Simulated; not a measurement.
# Polarisability and absorbance of two-dimensional VCdBr2O (model structure)

Aim: how much light one layer of VCdBr2O (model structure) absorbs, and at which energies. The structure is a model built here, which may or may not match a known phase.

Method: DFT, PBE, plane-wave PAW, default files, scalar-relativistic, independent-particle optical response without local fields.

### Step 1. Starting point

The cell holds 5 atoms: 1 Cd, 2 Br, 1 V and 1 O. Cell: a = 4.364 Å, b = 3.997 Å, c = 31.144 Å, α = 90.0°, β = 90.0°, γ = 90.0°. All Mg replaced by Cd in a single layer of MgVBr2O. Vacuum lies along c. The height across the vacuum is the one that the program set for its solve, not the one typed.

Structure file:

```cif
data_structure
_symmetry_space_group_name_H-M 'P 1'
_symmetry_Int_Tables_number 1
_cell_length_a 4.3640
_cell_length_b 3.9969
_cell_length_c 31.1435
_cell_angle_alpha 90.000
_cell_angle_beta 90.000
_cell_angle_gamma 89.996
_cell_volume 543.22
loop_
_atom_site_label
_atom_site_type_symbol
_atom_site_fract_x
_atom_site_fract_y
_atom_site_fract_z
_atom_site_occupancy
Cd1 Cd 0.50001 0.00012 0.31556 1
Br2 Br 0.00000 0.00000 0.25661 1
Br3 Br 0.00002 0.00023 0.37451 1
V4 V 0.00001 0.50012 0.31556 1
O5 O 0.50001 0.50012 0.31556 1
```

### Step 2. Relaxation

Spectra hang on bond lengths, so the cell is first brought to its minimum.

This step: DFT, PBE, plane-wave PAW, default files, scalar-relativistic, relaxation.

The input, input.yaml:

```yaml
crystal:
  lattice:
    - [4.3640278, 0.0, 0.0]
    - [0.00029459, 3.99687496, 0.0]
    - [0.0, 0.0, 19.65531238]
  atoms:
    - { symbol: Cd, position: [0.50001107, 0.00011676, 0.5] }
    - { symbol: Br, position: [0.0, 0.0, 0.40659622] }
    - { symbol: Br, position: [2.213e-05, 0.00023353, 0.59340378] }
    - { symbol: V, position: [1.107e-05, 0.50011676, 0.5], spin: 2.0 }
    - { symbol: O, position: [0.50001107, 0.50011676, 0.5] }
  periodic: [true, true, false]
magnetization:
  spin_polarized: true
kpoints:
  mp_grid: { grid: [6, 7, 1] }
scf:
  occupations: { method: fermi_dirac, width: 0.05 }
hamiltonian:
  xc: pbe
  pseudopotentials: { kind: paw }
output:
  forces: true
  stress: true
relax:
  f_tol: 0.02
  max_steps: 50
  cell: {}
```

Launch:

```console
dft run input.yaml --threads 4 --pin off --max-ram 8192MiB --backend cpu --events-out ev --progress --plain --runs-dir out
```

Numbers of over 12 decimals in the logs are rounded to 6 here.

The program printed:

```text
Warning: crystal.periodic: the lattice vector that does not repeat stood 0.000° off the slab's normal, 19.655 Å along it as the deck builds it. The run solves the slab on a vector along the normal, 31.144 Å long, with every atom where it was (on the deck's vector they left 15.98 Å outside them, and the widest stretch free of ions among them is 1.84 Å). A fractional position that the run reports is one of the run's ce [...]
crystal.periodic: the lattice vector that does not repeat stood 0.000° off the slab's normal, 19.655 Å along it as the deck builds it. The run solves the slab on a vector along the normal, 31.144 Å long, with every atom where it was (on the deck's vector they left 15.98 Å outside them, and the widest stretch free of ions among them is 1.84 Å). A fractional position that the run reports is one of the run's cell, which [...]
Engine: dft, x86_64-unknown-linux-gnu
Pseudopotentials: kind: paw
Pseudopotential: Cd, paw, valence charge 20, recommended cutoff 420 eV (normal), Cd.paw
Pseudopotential: Br, paw, valence charge 7, recommended cutoff 420 eV (normal), Br.paw
Pseudopotential: V, paw, valence charge 13, recommended cutoff 420 eV (normal), V.paw
Pseudopotential: O, paw, valence charge 6, recommended cutoff 420 eV (normal), O.paw
Functional definition: PBE
  parameter kappa = 0.804
  parameter beta = 0.066725
  exchange = pbe_x(kappa = kappa, mu = beta*pi^2/3)
  correlation = pbe_c(beta = beta)
Crystal: 5 atoms, lattice volume = 543.220 Å³
Basis set: ecut = 420 eV, 10615 PW (Γ), exchange–correlation on 60×54×432 points (8 copies of the dense FFT grid, shifted against one another)
Bands: 33, of which v1, the nominal top of the filled ones, is band 27 counted from 1 (26 counted from 0)
Symmetry: 2 space group operations
Space group: P-1 (ITA 2), of the structure as read, at distance tolerance 8.2e-5 Å
Magnetic group: BNS 2.4 (UNI 4), of the structure as read, at distance tolerance 8.2e-5 Å
k-points: 22 of 42
Non-local potential: Cd, projectors of the file, l = 0: 3, l = 1: 2, l = 2: 2, l = 3: 1
Non-local potential: Br, projectors of the file, l = 0: 2, l = 1: 2, l = 2: 2
Non-local potential: V, projectors of the file, l = 0: 3, l = 1: 2, l = 2: 3, l = 3: 1
Non-local potential: O, projectors of the file, l = 0: 2, l = 1: 2, l = 2: 1
PAW form: soft (Blöchl's): semilocal exchange-correlation on the pseudo side does not see the compensation charge
PAW one-centre angular grid: Cd, 590 points (default); XC on 64 Gauss nodes
PAW one-centre angular grid: Br, 110 points (default); XC on 64 Gauss nodes
PAW one-centre angular grid: V, 590 points (default); XC on 64 Gauss nodes
PAW one-centre angular grid: O, 110 points (default); XC on 64 Gauss nodes
Initial density: superposition of atomic densities (neutral atoms: chi_scale 0, normalization atom)
Starting moments: Σ|m| = 2 μB on 1 of 5 sites
Initial wavefunctions: pseudopotential atomic-orbital guess
Functional: x = pbe(κ = 0.804, μ = 0.219515), c = pbe(β = 0.066725)
SCF iter   1: F=—  HF=-17303.195809 eV  |F-HF|=—  |Δ(HF+E_count)|=         —  Δρ=2.44e-2 (↑2.44e-2 ↓1.90e-2)  dr2=8.84e0  dr2_m=5.96e-1  M=2.841 μB ∫|m|=2.860 μB  β_m=0.30  ethr=3.10e-3  ⟨swp⟩=18.9  Hψ=11030  notcnv=0
Mixer restart at iter 1: flushing history
preconditioner: auto → LDOS  [metal: Δε(μ)=0.062 eV  Ē_g=9.336 eV  σ=0.050 eV  W_gap=0.29  n_scr=58 (ndim 8)  ℏωp=9.4 eV  f_vac=0.778  D(μ)=1.97/eV (n_scr^D=8)]
spin=Collinear: LDOS preconditioning applied to the charge; magnetization (m = ρ↑ − ρ↓) channel mixes plain (no charge-response kernel on spin).
SCF iter   2: F=—  HF=-17301.797710 eV  |F-HF|=—  |Δ(HF+E_count)|=    1.40e0  Δρ=1.39e-2 (↑1.39e-2 ↓9.32e-3)  dr2=1.82e0  dr2_m=3.34e-1  M=2.909 μB ∫|m|=2.939 μB  β_m=0.45  ethr=3.10e-3  ⟨swp⟩=3.5  Hψ=3392  notcnv=0
SCF iter   3: F=—  HF=-17301.863682 eV  |F-HF|=—  |Δ(HF+E_count)|=   6.60e-2  Δρ=4.92e-3 (↑4.92e-3 ↓3.70e-3)  dr2=5.72e-2  dr2_m=6.16e-2  M=2.981 μB ∫|m|=3.048 μB  β_m=0.62  ethr=3.10e-3  ⟨swp⟩=3.2  Hψ=3162  notcnv=0  defer=1
SCF iter   4: F=—  HF=-17302.010514 eV  |F-HF|=—  |Δ(HF+E_count)|=         —  Δρ=1.01e-3 (↑8.69e-4 ↓1.01e-3)  dr2=1.13e-2  dr2_m=1.70e-3  M=3.000 μB ∫|m|=3.119 μB  β_m=0.62  ethr=1.08e-4  ⟨swp⟩=4.7  Hψ=4281  notcnv=0  defer=13
SCF iter   5: F=—  HF=-17302.009798 eV  |F-HF|=—  |Δ(HF+E_count)|=   7.15e-4  Δρ=4.09e-4 (↑4.09e-4 ↓4.07e-4)  dr2=2.52e-3  dr2_m=1.69e-4  M=3.000 μB ∫|m|=3.128 μB  β_m=0.55  ethr=2.13e-5  ⟨swp⟩=2.8  Hψ=3351  notcnv=0  defer=13
SCF iter   6: F=—  HF=-17302.009175 eV  |F-HF|=—  |Δ(HF+E_count)|=   6.23e-4  Δρ=1.41e-4 (↑1.41e-4 ↓1.26e-4)  dr2=4.93e-5  dr2_m=7.26e-5  M=3.000 μB ∫|m|=3.130 μB  β_m=0.64  ethr=4.75e-6  ⟨swp⟩=2.9  Hψ=3093  notcnv=0  defer=13
SCF iter   7: F=—  HF=-17302.008665 eV  |F-HF|=—  |Δ(HF+E_count)|=   5.11e-4  Δρ=5.06e-5 (↑3.53e-5 ↓5.06e-5)  dr2=4.74e-5  dr2_m=5.38e-6  M=3.000 μB ∫|m|=3.133 μB  β_m=0.56  ethr=9.30e-8  ⟨swp⟩=3.8  Hψ=3772  notcnv=0  defer=13
SCF iter   8: F=—  HF=-17302.008661 eV  |F-HF|=—  |Δ(HF+E_count)|=   3.73e-6  Δρ=1.61e-5 (↑1.61e-5 ↓1.39e-5)  dr2=6.68e-7  dr2_m=8.77e-7  M=3.000 μB ∫|m|=3.134 μB  β_m=0.64  ethr=8.94e-8  ⟨swp⟩=2.5  Hψ=2017  notcnv=0  defer=13
SCF iter   9: F=—  HF=-17302.008663 eV  |F-HF|=—  |Δ(HF+E_count)|=   2.64e-6  Δρ=6.19e-6 (↑6.19e-6 ↓5.31e-6)  dr2=8.98e-8  dr2_m=1.27e-7  M=3.000 μB ∫|m|=3.135 μB  β_m=0.67  ethr=1.26e-9  ⟨swp⟩=3.2  Hψ=3375  notcnv=0  defer=13
SCF iter  10: F=-17302.008664 eV  HF=-17302.008664 eV  |F-HF|=3.37e-8  |Δ(HF+E_count)|=   3.98e-7  Δρ=1.67e-6 (↑1.67e-6 ↓1.51e-6)  dr2=3.33e-8  dr2_m=5.90e-9  M=3.000 μB ∫|m|=3.135 μB  ethr=1.70e-10  ⟨swp⟩=4.2  Hψ=7754  notcnv=0
SCF 1 converged in 10 iterations: F = -17302.008664 eV  dr2 = 3.33e-8
  greatest PAW one-centre occupation: 1.000 electrons in one spin orbital (limit 2), on the Cd atom at site 0 (counted from 0), in its partial waves of l = 0
relax step   1: F+E_penalty+E_count = -17302.00866392 eV  Δ(F+E_penalty+E_count) = +0.000e0 eV  max|allowed force component| = 3.374e-1 eV/Å  Δτ_max = 0.0000 Å  P = +5.106 N/m  Ω = 543.220 Å³  fix = [c, alpha, beta]  reactions: c +0.000 N/m; alpha +0.000, beta +0.000 N/m/rad  (10 SCF iters, dr2 threshold 1.00e-7 eV, accepted)
Crystal: 5 atoms, lattice volume = 567.905 Å³
Basis set: ecut = 420 eV, 11107 PW (Γ), exchange–correlation on 60×54×432 points (8 copies of the dense FFT grid, shifted against one another)
Initial density: handed on by an earlier stage of this run
Starting moments: Σ|m| = 2 μB on 1 of 5 sites; this step starts from the density that it was given
[...]
relax step   5: F+E_penalty+E_count = -17302.23574121 eV  Δ(F+E_penalty+E_count) = -3.761e-3 eV  max|allowed force component| = 1.756e-2 eV/Å  Δτ_max = 0.0108 Å  P = -0.135 N/m  Ω = 581.541 Å³  energy of the carried Pulay correction = -6.345e-3 eV  fix = [c, alpha, beta]  reactions: c +0.000 N/m; alpha +0.000, beta +0.000 N/m/rad  (7 SCF iters, dr2 threshold 2.20e-7 eV, accepted)
[...]
relax step   6: F+E_penalty+E_count = -17302.23649018 eV  Δ(F+E_penalty+E_count) = -7.490e-4 eV  max|allowed force component| = 1.677e-3 eV/Å  Δτ_max = 0.0000 Å  P = -0.008 N/m  Ω = 579.971 Å³  energy of the carried Pulay correction = -6.094e-3 eV  fix = [c, alpha, beta]  reactions: c -0.000 N/m; alpha -0.000, beta +0.000 N/m/rad  (7 SCF iters, dr2 threshold 6.51e-8 eV, accepted)
[...]
relax step   7: F+E_penalty+E_count = -17302.24656620 eV  Δ(F+E_penalty+E_count) = -1.008e-2 eV  max|allowed force component| = 1.539e-3 eV/Å  Δτ_max = 0.0000 Å  P = +0.083 N/m  Ω = 579.971 Å³  fix = [c, alpha, beta]  reactions: c -0.000 N/m; alpha -0.000, beta -0.000 N/m/rad  stress off target by 1.47e-1 N/m on what of the cell is left free  SCF on the basis re-selected at this cell (its energy is not comparable with the rows above)  (9 SCF iters)
[...]
relax step   8: F+E_penalty+E_count = -17302.24663419 eV  Δ(F+E_penalty+E_count) = -6.799e-5 eV  max|allowed force component| = 7.824e-4 eV/Å  Δτ_max = 0.0004 Å  P = +0.006 N/m  Ω = 580.665 Å³  energy of the carried Pulay correction = -1.047e-4 eV  fix = [c, alpha, beta]  reactions: c +0.000 N/m; alpha -0.000, beta +0.000 N/m/rad  (6 SCF iters, dr2 threshold 2.90e-8 eV, accepted)
iter 1 solved again at ethr=1.23e-6 eV; its pass at ethr=3.10e-3 eV (dr2=6.53e-4 eV) is discarded
SCF iter   1: F=—  HF=-17302.246565 eV  |F-HF|=—  |Δ(HF+E_count)|=         —  Δρ=4.28e-6 (↑4.28e-6 ↓3.52e-6)  dr2=1.94e-8  dr2_m=8.36e-9  M=2.996 μB ∫|m|=3.142 μB  β_m=0.65  ethr=1.23e-6  ⟨swp⟩=5.0  Hψ=16236  notcnv=0
eigensolver tolerance schedule: the retry pair's looser diagonalisation over-reported the residual by 33690.56 of it (diagonalisation noise at an unbounded share of the residual, at the tolerance the schedule requests for it); recorded, not acted on — ethr = c·dr2/N_el stays at c = 1.0e-1
preconditioner: auto → Resta (q_TF=auto, 1.831 Å⁻¹)  ε∞=1.9  [insulator: Δε(μ)=0.227 eV  Ē_g=10.000 eV  σ=0.050 eV  W_gap=0.81  n_scr=62 (ndim 8)  ℏωp=9.4 eV  f_vac=0.787  D(μ)=0.40/eV (n_scr^D=2)  ε∞_Penn≈1.9  vacuum switching on, ρ_ref=7.3e-3 e/Å³]
spin=Collinear: Resta preconditioning applied to the charge; magnetization (m = ρ↑ − ρ↓) channel mixes plain (no charge-response kernel on spin).
SCF iter   2: F=—  HF=-17302.246703 eV  |F-HF|=—  |Δ(HF+E_count)|=   1.38e-4  Δρ=1.71e-6 (↑1.71e-6 ↓1.34e-6)  dr2=9.95e-9  dr2_m=1.17e-9  M=2.996 μB ∫|m|=3.142 μB  β_m=0.46  ethr=3.66e-11  ⟨swp⟩=7.2  Hψ=7019  notcnv=0
SCF iter   3: F=—  HF=-17302.246717 eV  |F-HF|=—  |Δ(HF+E_count)|=   1.33e-5  Δρ=1.09e-6 (↑1.09e-6 ↓8.89e-7)  dr2=1.67e-9  dr2_m=5.53e-10  M=2.996 μB ∫|m|=3.142 μB  β_m=0.65  ethr=1.88e-11  ⟨swp⟩=2.8  Hψ=2979  notcnv=0
SCF iter   4: F=—  HF=-17302.246738 eV  |F-HF|=—  |Δ(HF+E_count)|=   2.13e-5  Δρ=2.22e-7 (↑2.22e-7 ↓1.77e-7)  dr2=5.97e-10  dr2_m=1.62e-11  M=2.996 μB ∫|m|=3.142 μB  β_m=0.59  ethr=3.15e-12  ⟨swp⟩=4.0  Hψ=3203  notcnv=0
SCF iter   5: F=—  HF=-17302.246739 eV  |F-HF|=—  |Δ(HF+E_count)|=   1.36e-6  Δρ=1.22e-7 (↑1.03e-7 ↓1.22e-7)  dr2=2.42e-10  dr2_m=2.72e-12  M=2.996 μB ∫|m|=3.142 μB  β_m=0.49  ethr=1.13e-12  ⟨swp⟩=3.2  Hψ=2809  notcnv=0
iter 6 met the thresholds in force, and the SCF goes on: an eigenvalue changes by 0.08 meV, over its tolerance of 0.05 meV (output.eigenvalues, Limitations)
SCF iter   6: F=-17302.246739 eV  HF=-17302.246739 eV  |F-HF|=3.19e-9  |Δ(HF+E_count)|=   3.19e-8  Δρ=4.19e-8 (↑3.48e-8 ↓4.19e-8)  dr2=2.10e-11  dr2_m=1.35e-12  M=2.996 μB ∫|m|=3.142 μB  β_m=0.71  ethr=1.00e-12  ⟨swp⟩=7.7  Hψ=9069  notcnv=0
SCF iter   7: F=-17302.246739 eV  HF=-17302.246739 eV  |F-HF|=1.42e-9  |Δ(HF+E_count)|=   1.75e-9  Δρ=1.21e-8 (↑9.33e-9 ↓1.21e-8)  dr2=1.78e-12  dr2_m=1.86e-13  M=2.996 μB ∫|m|=3.142 μB  ethr=1.00e-12  ⟨swp⟩=6.5  Hψ=7411  notcnv=0
SCF 9 converged in 7 iterations: F = -17302.246739 eV  dr2 = 1.78e-12
relax step   9: F+E_penalty+E_count = -17302.24673917 eV  Δ(F+E_penalty+E_count) = -1.050e-4 eV  max|allowed force component| = 7.707e-4 eV/Å  Δτ_max = 0.0000 Å  P = +0.006 N/m  Ω = 580.665 Å³  fix = [c, alpha, beta]  reactions: c +0.000 N/m; alpha -0.000, beta +0.000 N/m/rad  stress off target by 1.78e-2 N/m on what of the cell is left free  SCF on the basis re-selected at this cell (its energy is not comparable with the rows above)  (7 SCF iters)
basis re-selected at this cell: Δ(F+E_penalty+E_count) = -1.050e-4 eV, ΔP = +0.000 N/m vs the last step (what re-selecting the basis moved, of the pressure what is left beyond the Pulay correction that the steps carried, after the strain that the cell walked since its last selection, with what the two solves' SCF thresholds leave and, on support functions, any second-order correction that the steps lacked; it is no m [...]
SCF converged after 7 iterations
an eigenvalue changed by more than its tolerance at an iteration that met the thresholds in force, so the SCF went on 1 time: the last check found none over its tolerance
Magnetization: 2.9955 μB (27.9978 up, 25.0022 down)
Absolute magnetization: 3.1421 μB (∫|ρ↑−ρ↓|, with the PAW one-centre terms)
Spin contamination: 0.0159 ħ² per cell (⟨S²⟩ above its minimum at these occupations)
Per-site moments (μB) at R_I (Å): [(0.012915, 0.877564), (-0.013972, 1.158772), (-0.013972, 1.158772), (2.236038, 0.903789), (0.057546, 0.877564)]
Free energy (F): -17302.246739 eV
Harris-Foulkes:  -17302.246739 eV  (|F-HF|=1.42e-9)
Internal energy: -17302.242304 eV  (E = F + TS)
E sigma→0 (E₀):  -17302.244521 eV
Entropy (-TS):   -0.004435 eV (-0.887 meV/atom)
Fermi energy:    -3.830909 eV
--- Per-component energies (eV) ---
  E_band       = -1440.871451
  E_kinetic    = 1278.304550
  E_local      = -95528.478325  (includes V_loc(G=0)·N_el)
  E_nonlocal   = 185.332872
  E_hartree    = 47056.135909
  E_xc         = -906.239621
  E_vxc        = -683.275295  (∫ρ·V_xc dr)
  E_paw        = -9853.187399  (= ΣΔE_a)
  E_vpaw       = -805.029777  (= ΣTr[D̂ρ^β])
  E_aug_tail   = 0.002709  (compensation charges beyond the density's cutoff)
  E_ewald      = 40465.887001
  E_smearing   = -0.004435  (= −TS)
  E_closure    = -0.000000  (closes the sum)
  Σ components = -17302.246739   (vs F -17302.246739, Δ=0.00e0)
--- Forces (eV/Å), atoms counted from 1 ---
  atom   1  Cd     0.00000000     0.00000000     0.00000000
  atom   2  Br     0.00000112    -0.00001285    -0.00077073
  atom   3  Br    -0.00000112     0.00001285     0.00077073
  atom   4  V      0.00000000     0.00000000     0.00000000
  atom   5  O      0.00000000     0.00000000     0.00000000
  max |Σ_I F_I| component: 0.00e0 eV/Å
--- 2D stress c σ (N/m, compression-positive) ---
       -0.005348      -0.000025      -0.000000
       -0.000024       0.017755       0.000000
       -0.000000       0.000000      -0.000000
  P = ½ c Tr σ = 0.0062 N/m
--- Relaxed structure (7 steps of the walk, 7 accepted, 2 SCFs on fresh bases) ---
  F+E_penalty+E_count = -17302.24673917 eV   max|allowed force component| = 7.707e-4 eV/Å   (the final SCF, on the basis selected at the relaxed cell)
  cell:  # Å, volume = 580.6646 Å³
    - [4.382006, -0.000152568, 0]
    - [0.000156071, 4.254855, 0]
    - [0, 0, 31.143522]
  atoms:
    - { symbol: Cd, position: [0.500011, 0.000116762, 0.315560] }
    - { symbol: Br, position: [1.0958949378317063e-5, 0.000118923, 0.256656] }
    - { symbol: Br, position: [1.1177050621728875e-5, 0.000114601, 0.374465] }
    - { symbol: V, position: [1.1068000000022964e-5, 0.500117, 0.315560] }
    - { symbol: O, position: [0.500011068, 0.500117, 0.315560] }
```

Wall time 40 s (4 threads of AMD EPYC 9R45, shared host); peak memory 1.5 GiB; 2.4 min of CPU time.

With the open boundary the program solves in a cell lengthened to 31.1 Å along the normal; volumes below are of that cell.

Step by step:

```csv
step,energy less that of the first step (eV),largest force component (eV/Å),volume (Å³)
1,0.0000,0.3374,543.22
2,-0.1775,0.2039,567.90
3,-0.2199,0.0778,582.73
4,-0.2233,0.0198,583.11
5,-0.2271,0.0176,581.54
6,-0.2278,0.0017,579.97
7*,-0.2379,0.0015,579.97
8,-0.2380,0.0008,580.66
9*,-0.2381,0.0008,580.66
```

Relaxation steps marked * repeat the geometry before them on a plane-wave basis chosen anew for their cell, so energy and pressure can jump there.

Forces are held to the 2 operations that the run works with; a distortion that breaks them can't arise in this run.

```csv
cell as run,before,after,change
a (Å),4.364,4.382,+0.4 %
b (Å),3.997,4.255,+6.5 %
```

Final coordinates:

```xyz
5
Lattice="4.3820 -0.0002 0.0000 0.0002 4.2549 0.0000 0.0000 0.0000 31.1435" Properties=species:S:1:pos:R:3
Cd    2.1911    0.0004    9.8277
Br    0.0000    0.0005    7.9932
Br    0.0000    0.0005   11.6622
V     0.0001    2.1279    9.8277
O     2.1911    2.1278    9.8277
```

The relaxation ends with a largest force component of 7.7e-4 eV/Å.

[end of part 1 of 2]

[Logs are printed without paths, hosts, clocks, repeated set-up lines and the standing remarks that a program may print on its own settings, such as how far it seeks lower states.]

[Hosts, paths, dates, database ids (printed as entryN), source tags and the programs' standing remarks are cut or masked in the printed files.]
